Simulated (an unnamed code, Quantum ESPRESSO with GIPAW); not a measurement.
# AlPO4 (Berlinite): relaxing the structure ahead of an NMR calculation

Shieldings are sensitive to bond lengths. How much do they change when the atoms of AlPO4 (Berlinite) are relaxed?

Main program and level: unnamed code; DFT, PBEsol, plane-wave PAW, default files, scalar-relativistic, relaxation.

## Step 1: The structure

Symmetry: P3_221, No. 154, trigonal system. The conventional cell has a = 4.944 Å, b = 4.944 Å, c = 10.950 Å, α = 90.00°, β = 90.00°, γ = 120.00°. Nearest to P lie 4 O at 1.52 to 1.53 Å. Nearest to Al lie 4 O at 1.73 to 1.74 Å. Nearest to O lie 1 P at 1.52 Å and 1 Al at 1.74 Å. O has 1 P at 1.53 Å and 1 Al at 1.73 Å nearest. Farther neighbours and most contacts between anions are not listed.

The unnamed code does the relaxation; the shieldings come from Quantum ESPRESSO with GIPAW.

## Step 2: A first single point

This run solves the electrons self-consistently at fixed geometry.

Contents of input.yaml:

```yaml
crystal:
  lattice:
    - [4.9438, 0.0, 0.0]
    - [-2.4719, 4.2814563912, 0.0]
    - [0.0, 0.0, 10.9498]
  atoms:
    - { symbol: P, position: [0.5331, 0.5331, 0.0] }
    - { symbol: P, position: [0.0, 0.4669, 0.3333333333] }
    - { symbol: P, position: [0.4669, 0.0, 0.6666666667] }
    - { symbol: Al, position: [0.53354, 0.53354, 0.5] }
    - { symbol: Al, position: [0.0, 0.46646, 0.8333333333] }
    - { symbol: Al, position: [0.46646, 0.0, 0.1666666667] }
    - { symbol: O, position: [0.15808, 0.74259, 0.7171498333] }
    - { symbol: O, position: [0.84192, 0.58451, 0.9495168333] }
    - { symbol: O, position: [0.58451, 0.84192, 0.0504831667] }
    - { symbol: O, position: [0.74259, 0.15808, 0.2828501667] }
    - { symbol: O, position: [0.25741, 0.41549, 0.3838165] }
    - { symbol: O, position: [0.41549, 0.25741, 0.6161835] }
    - { symbol: O, position: [0.1245, 0.70813, 0.2307898333] }
    - { symbol: O, position: [0.8755, 0.58363, 0.4358768333] }
    - { symbol: O, position: [0.58363, 0.8755, 0.5641231667] }
    - { symbol: O, position: [0.70813, 0.1245, 0.7692101667] }
    - { symbol: O, position: [0.29187, 0.41637, 0.8974565] }
    - { symbol: O, position: [0.41637, 0.29187, 0.1025435] }
kpoints:
  mp_grid: { grid: [4, 4, 2] }
scf:
  occupations: { method: fermi_dirac, width: 0.02 }
hamiltonian:
  xc: pbesol
output:
  forces: true
  stress: true
  efg: { quadrupole_moments_barn: { Al: 0.1466, O: -0.02558 } }
```

The run is started by

```
$ dft run input.yaml --threads 8 --pin off --max-ram 16384MiB --backend cpu --events-out ev --progress --plain --runs-dir out
```

Numbers of over 12 decimals in the logs are rounded to 6 here.

The program printed:

```text
Engine: dft, aarch64-unknown-linux-gnu
Pseudopotentials: kind: paw
Pseudopotential: P, paw, valence charge 5, recommended cutoff 420 eV (normal), P.paw
Pseudopotential: Al, paw, valence charge 3, recommended cutoff 420 eV (normal), Al.paw
Pseudopotential: O, paw, valence charge 6, recommended cutoff 420 eV (normal), O.paw
Functional definition: PBEsol
  exchange = pbesol_x
  correlation = pbesol_c
Crystal: 18 atoms, lattice volume = 231.771 Å³
Basis set: ecut = 420 eV, 4543 PW (Γ), exchange–correlation on 72×72×150 points (8 copies of the dense FFT grid, shifted against one another)
Bands: 66, of which v1, the nominal top of the filled ones, is band 48 counted from 1 (47 counted from 0)
Symmetry: 6 space group operations
Space group: P3221 (ITA 154), of the structure as read, at distance tolerance 6.1e-5 Å
k-points: 8 of 32 (time reversal used)
Non-local potential: P, projectors of the file, l = 0: 2, l = 1: 2, l = 2: 2
Non-local potential: Al, projectors of the file, l = 0: 2, l = 1: 2, l = 2: 1
Non-local potential: O, projectors of the file, l = 0: 2, l = 1: 2, l = 2: 1
PAW form: soft (Blöchl's): semilocal exchange-correlation on the pseudo side does not see the compensation charge
PAW frozen core: P, regenerated for the run's functional, and the local potential with it (the file was generated under x = pbe(κ = 0.804, μ = 0.219515), c = pbe(β = 0.066725))
PAW frozen core: Al, regenerated for the run's functional, and the local potential with it (the file was generated under x = pbe(κ = 0.804, μ = 0.219515), c = pbe(β = 0.066725))
PAW frozen core: O, regenerated for the run's functional, and the local potential with it (the file was generated under x = pbe(κ = 0.804, μ = 0.219515), c = pbe(β = 0.066725))
PAW one-centre angular grid: P, 110 points (default); XC on 64 Gauss nodes
PAW one-centre angular grid: Al, 110 points (default); XC on 64 Gauss nodes
PAW one-centre angular grid: O, 110 points (default); XC on 64 Gauss nodes
Initial density: superposition of atomic densities (neutral atoms: chi_scale 0, normalization atom), corrected by the library's trained network
Initial wavefunctions: pseudopotential atomic-orbital guess
Functional: x = pbesol(κ = 0.804, μ = 0.123457), c = pbesol(β = 0.046)
SCF iter   1: F=—  HF=-10541.437339 eV  |F-HF|=—  |Δ(HF+E_count)|=         —  Δρ=1.13e-2  dr2=2.22e-1  ethr=1.77e-3  ⟨swp⟩=8.6  Hψ=2844  notcnv=0  defer=49
preconditioner: auto → Resta (q_TF=auto, 2.356 Å⁻¹)  ε∞=3.0  [insulator: Δε(μ)=5.733 eV  Ē_g=16.820 eV  σ=0.020 eV  W_gap=1.00  n_scr=50 (ndim 8)  ℏωp=23.9 eV  f_vac=0.127  D(μ)=0.00/eV (n_scr^D=0)  ε∞_Penn≈3.0]
SCF iter   2: F=—  HF=-10541.374935 eV  |F-HF|=—  |Δ(HF+E_count)|=   6.24e-2  Δρ=1.56e-3  dr2=3.39e-3  ethr=2.31e-4  ⟨swp⟩=3.0  Hψ=979  notcnv=0  defer=89
SCF iter   3: F=—  HF=-10541.375768 eV  |F-HF|=—  |Δ(HF+E_count)|=   8.33e-4  Δρ=7.29e-4  dr2=9.79e-4  ethr=3.53e-6  ⟨swp⟩=2.5  Hψ=806  notcnv=0  defer=17
automatic band count: iteration 3 solves 57 bands in place of 66: the levels show a gap, and the empty bands left out lie too high to hold charge; the band table lists the bands solved (type scf.n_extra_bands for more)
SCF iter   4: F=—  HF=-10541.376319 eV  |F-HF|=—  |Δ(HF+E_count)|=   5.51e-4  Δρ=2.10e-4  dr2=1.17e-4  ethr=1.02e-6  ⟨swp⟩=2.4  Hψ=814  notcnv=0  defer=17
SCF iter   5: F=—  HF=-10541.376384 eV  |F-HF|=—  |Δ(HF+E_count)|=   6.50e-5  Δρ=5.42e-5  dr2=7.55e-6  ethr=1.22e-7  ⟨swp⟩=2.0  Hψ=715  notcnv=0  defer=17
SCF iter   6: F=—  HF=-10541.376235 eV  |F-HF|=—  |Δ(HF+E_count)|=   1.48e-4  Δρ=3.14e-5  dr2=1.83e-6  ethr=7.86e-9  ⟨swp⟩=2.1  Hψ=842  notcnv=0  defer=17
SCF iter   7: F=-10541.376237 eV  HF=-10541.376237 eV  |F-HF|=1.39e-7  |Δ(HF+E_count)|=   1.27e-6  Δρ=4.29e-6  dr2=5.35e-8  ethr=1.04e-10  ⟨swp⟩=4.0  Hψ=2166  notcnv=0
SCF 1 converged in 7 iterations: F = -10541.376237 eV  dr2 = 5.35e-8
[...]
E_aug_tail   = 0.030350  (compensation charges beyond the density's cutoff)
  E_ewald      = -3674.669198
  E_core_change = 0.619160  (= ΣΔE_core)
  E_smearing   = -0.000000  (= −TS)
  E_closure    = -0.000000  (closes the sum)
  Σ components = -10541.376237   (vs F -10541.376237, Δ=0.00e0)
--- Forces (eV/Å), atoms counted from 1 ---
  atom   1  P     -0.06905649    -0.11960936     0.00000000
  atom   2  P     -0.06905649     0.11960936     0.00000000
  atom   3  P      0.13811299     0.00000000    -0.00000000
  atom   4  Al    -0.02749491    -0.04762258     0.00000000
  atom   5  Al    -0.02749491     0.04762258    -0.00000000
  atom   6  Al     0.05498982     0.00000000     0.00000000
  atom   7  O     -0.40862506    -0.34122758     0.09394353
  atom   8  O      0.49982429     0.18326589    -0.09394353
  atom   9  O     -0.09119923     0.52449348     0.09394353
  atom  10  O     -0.09119923    -0.52449348    -0.09394353
  atom  11  O      0.49982429    -0.18326589     0.09394353
  atom  12  O     -0.40862506     0.34122758    -0.09394353
  atom  13  O     -0.15430708     0.20634726    -0.27932246
  atom  14  O     -0.10154843     0.23680748     0.27932246
  atom  15  O      0.25585551     0.03046022    -0.27932246
  atom  16  O      0.25585551    -0.03046022     0.27932246
  atom  17  O     -0.10154843    -0.23680748    -0.27932246
  atom  18  O     -0.15430708    -0.20634726     0.27932246
  max |Σ_I F_I| component: 1.39e-16 eV/Å
--- Stress (GPa, compression-positive) ---
        4.290329       0.000000       0.000000
        0.000000       4.290329       0.000000
        0.000000       0.000000       3.926933
  P = ⅓ Tr σ = 4.1692 GPa (41.692 kbar)
--- PAW observables at the nuclei: V_zz in 10²¹ V/m², potentials from the cell's mean, atoms counted from 1 ---
  atom   1  P  V_zz =    +0.560760   η = 0.9162   by run symmetry: allowed
            electrostatic potential = -1487.425536 V   contact ρ = none
  atom   2  P  V_zz =    +0.560760   η = 0.9162   by run symmetry: allowed
            electrostatic potential = -1487.425536 V   contact ρ = none
  atom   3  P  V_zz =    +0.560760   η = 0.9162   by run symmetry: allowed
            electrostatic potential = -1487.425536 V   contact ρ = none
  atom   4  Al V_zz =    +1.108694   η = 0.4652   by run symmetry: allowed   C_q = +3.9301 MHz
            electrostatic potential = -1225.799454 V   contact ρ = none
  atom   5  Al V_zz =    +1.108694   η = 0.4652   by run symmetry: allowed   C_q = +3.9301 MHz
            electrostatic potential = -1225.799454 V   contact ρ = none
  atom   6  Al V_zz =    +1.108694   η = 0.4652   by run symmetry: allowed   C_q = +3.9301 MHz
            electrostatic potential = -1225.799454 V   contact ρ = none
  atom   7  O  V_zz =   +10.017458   η = 0.1224   by run symmetry: allowed   C_q = -6.1960 MHz
            electrostatic potential = -618.581690 V   contact ρ = none
  atom   8  O  V_zz =   +10.017458   η = 0.1224   by run symmetry: allowed   C_q = -6.1960 MHz
            electrostatic potential = -618.581690 V   contact ρ = none
  atom   9  O  V_zz =   +10.017458   η = 0.1224   by run symmetry: allowed   C_q = -6.1960 MHz
            electrostatic potential = -618.581690 V   contact ρ = none
  atom  10  O  V_zz =   +10.017458   η = 0.1224   by run symmetry: allowed   C_q = -6.1960 MHz
            electrostatic potential = -618.581690 V   contact ρ = none
  atom  11  O  V_zz =   +10.017458   η = 0.1224   by run symmetry: allowed   C_q = -6.1960 MHz
            electrostatic potential = -618.581690 V   contact ρ = none
  atom  12  O  V_zz =   +10.017458   η = 0.1224   by run symmetry: allowed   C_q = -6.1960 MHz
            electrostatic potential = -618.581690 V   contact ρ = none
  atom  13  O  V_zz =   +10.099707   η = 0.1707   by run symmetry: allowed   C_q = -6.2469 MHz
            electrostatic potential = -618.604994 V   contact ρ = none
  atom  14  O  V_zz =   +10.099707   η = 0.1707   by run symmetry: allowed   C_q = -6.2469 MHz
            electrostatic potential = -618.604994 V   contact ρ = none
  atom  15  O  V_zz =   +10.099707   η = 0.1707   by run symmetry: allowed   C_q = -6.2469 MHz
            electrostatic potential = -618.604994 V   contact ρ = none
  atom  16  O  V_zz =   +10.099707   η = 0.1707   by run symmetry: allowed   C_q = -6.2469 MHz
            electrostatic potential = -618.604994 V   contact ρ = none
  atom  17  O  V_zz =   +10.099707   η = 0.1707   by run symmetry: allowed   C_q = -6.2469 MHz
            electrostatic potential = -618.604994 V   contact ρ = none
  atom  18  O  V_zz =   +10.099707   η = 0.1707   by run symmetry: allowed   C_q = -6.2469 MHz
            electrostatic potential = -618.604994 V   contact ρ = none
[key lines of the parts left out:]
SCF converged after 7 iterations
Free energy (F): -10541.376237 eV
Fermi energy:    5.119000 eV
```

The job ended after 1.4 s (8 threads of Arm Neoverse V2, shared host; peak memory 0.73 GiB; 8.4 s of CPU time).

| Item | Value |
| --- | --- |
| free energy | -10541.3762 eV |
| Fermi energy | 5.119 eV |
| gap by band count | 5.843 eV |
| electrons | 96 |
| symmetry operations | 6 |
| pressure | 4.169 GPa |

Forces of up to 0.54 eV/Å remain, so this geometry is not at rest at this level. At 4.2 GPa the cell is away from the equilibrium volume of this level: left free, it would expand.

[end of part 1 of 2]

[Banner, clock, file and message-heading lines were taken out of the pw.x and gipaw.x logs.]

[Logs are printed without paths, hosts, clocks, repeated set-up lines and the standing remarks that a program may print on its own settings, such as how far it seeks lower states.]

[Hosts, paths, dates, database ids (printed as entryN), source tags and the programs' standing remarks are cut or masked in the printed files.]

[This study's Quantum ESPRESSO runs used a patched development version (8.0dev).]
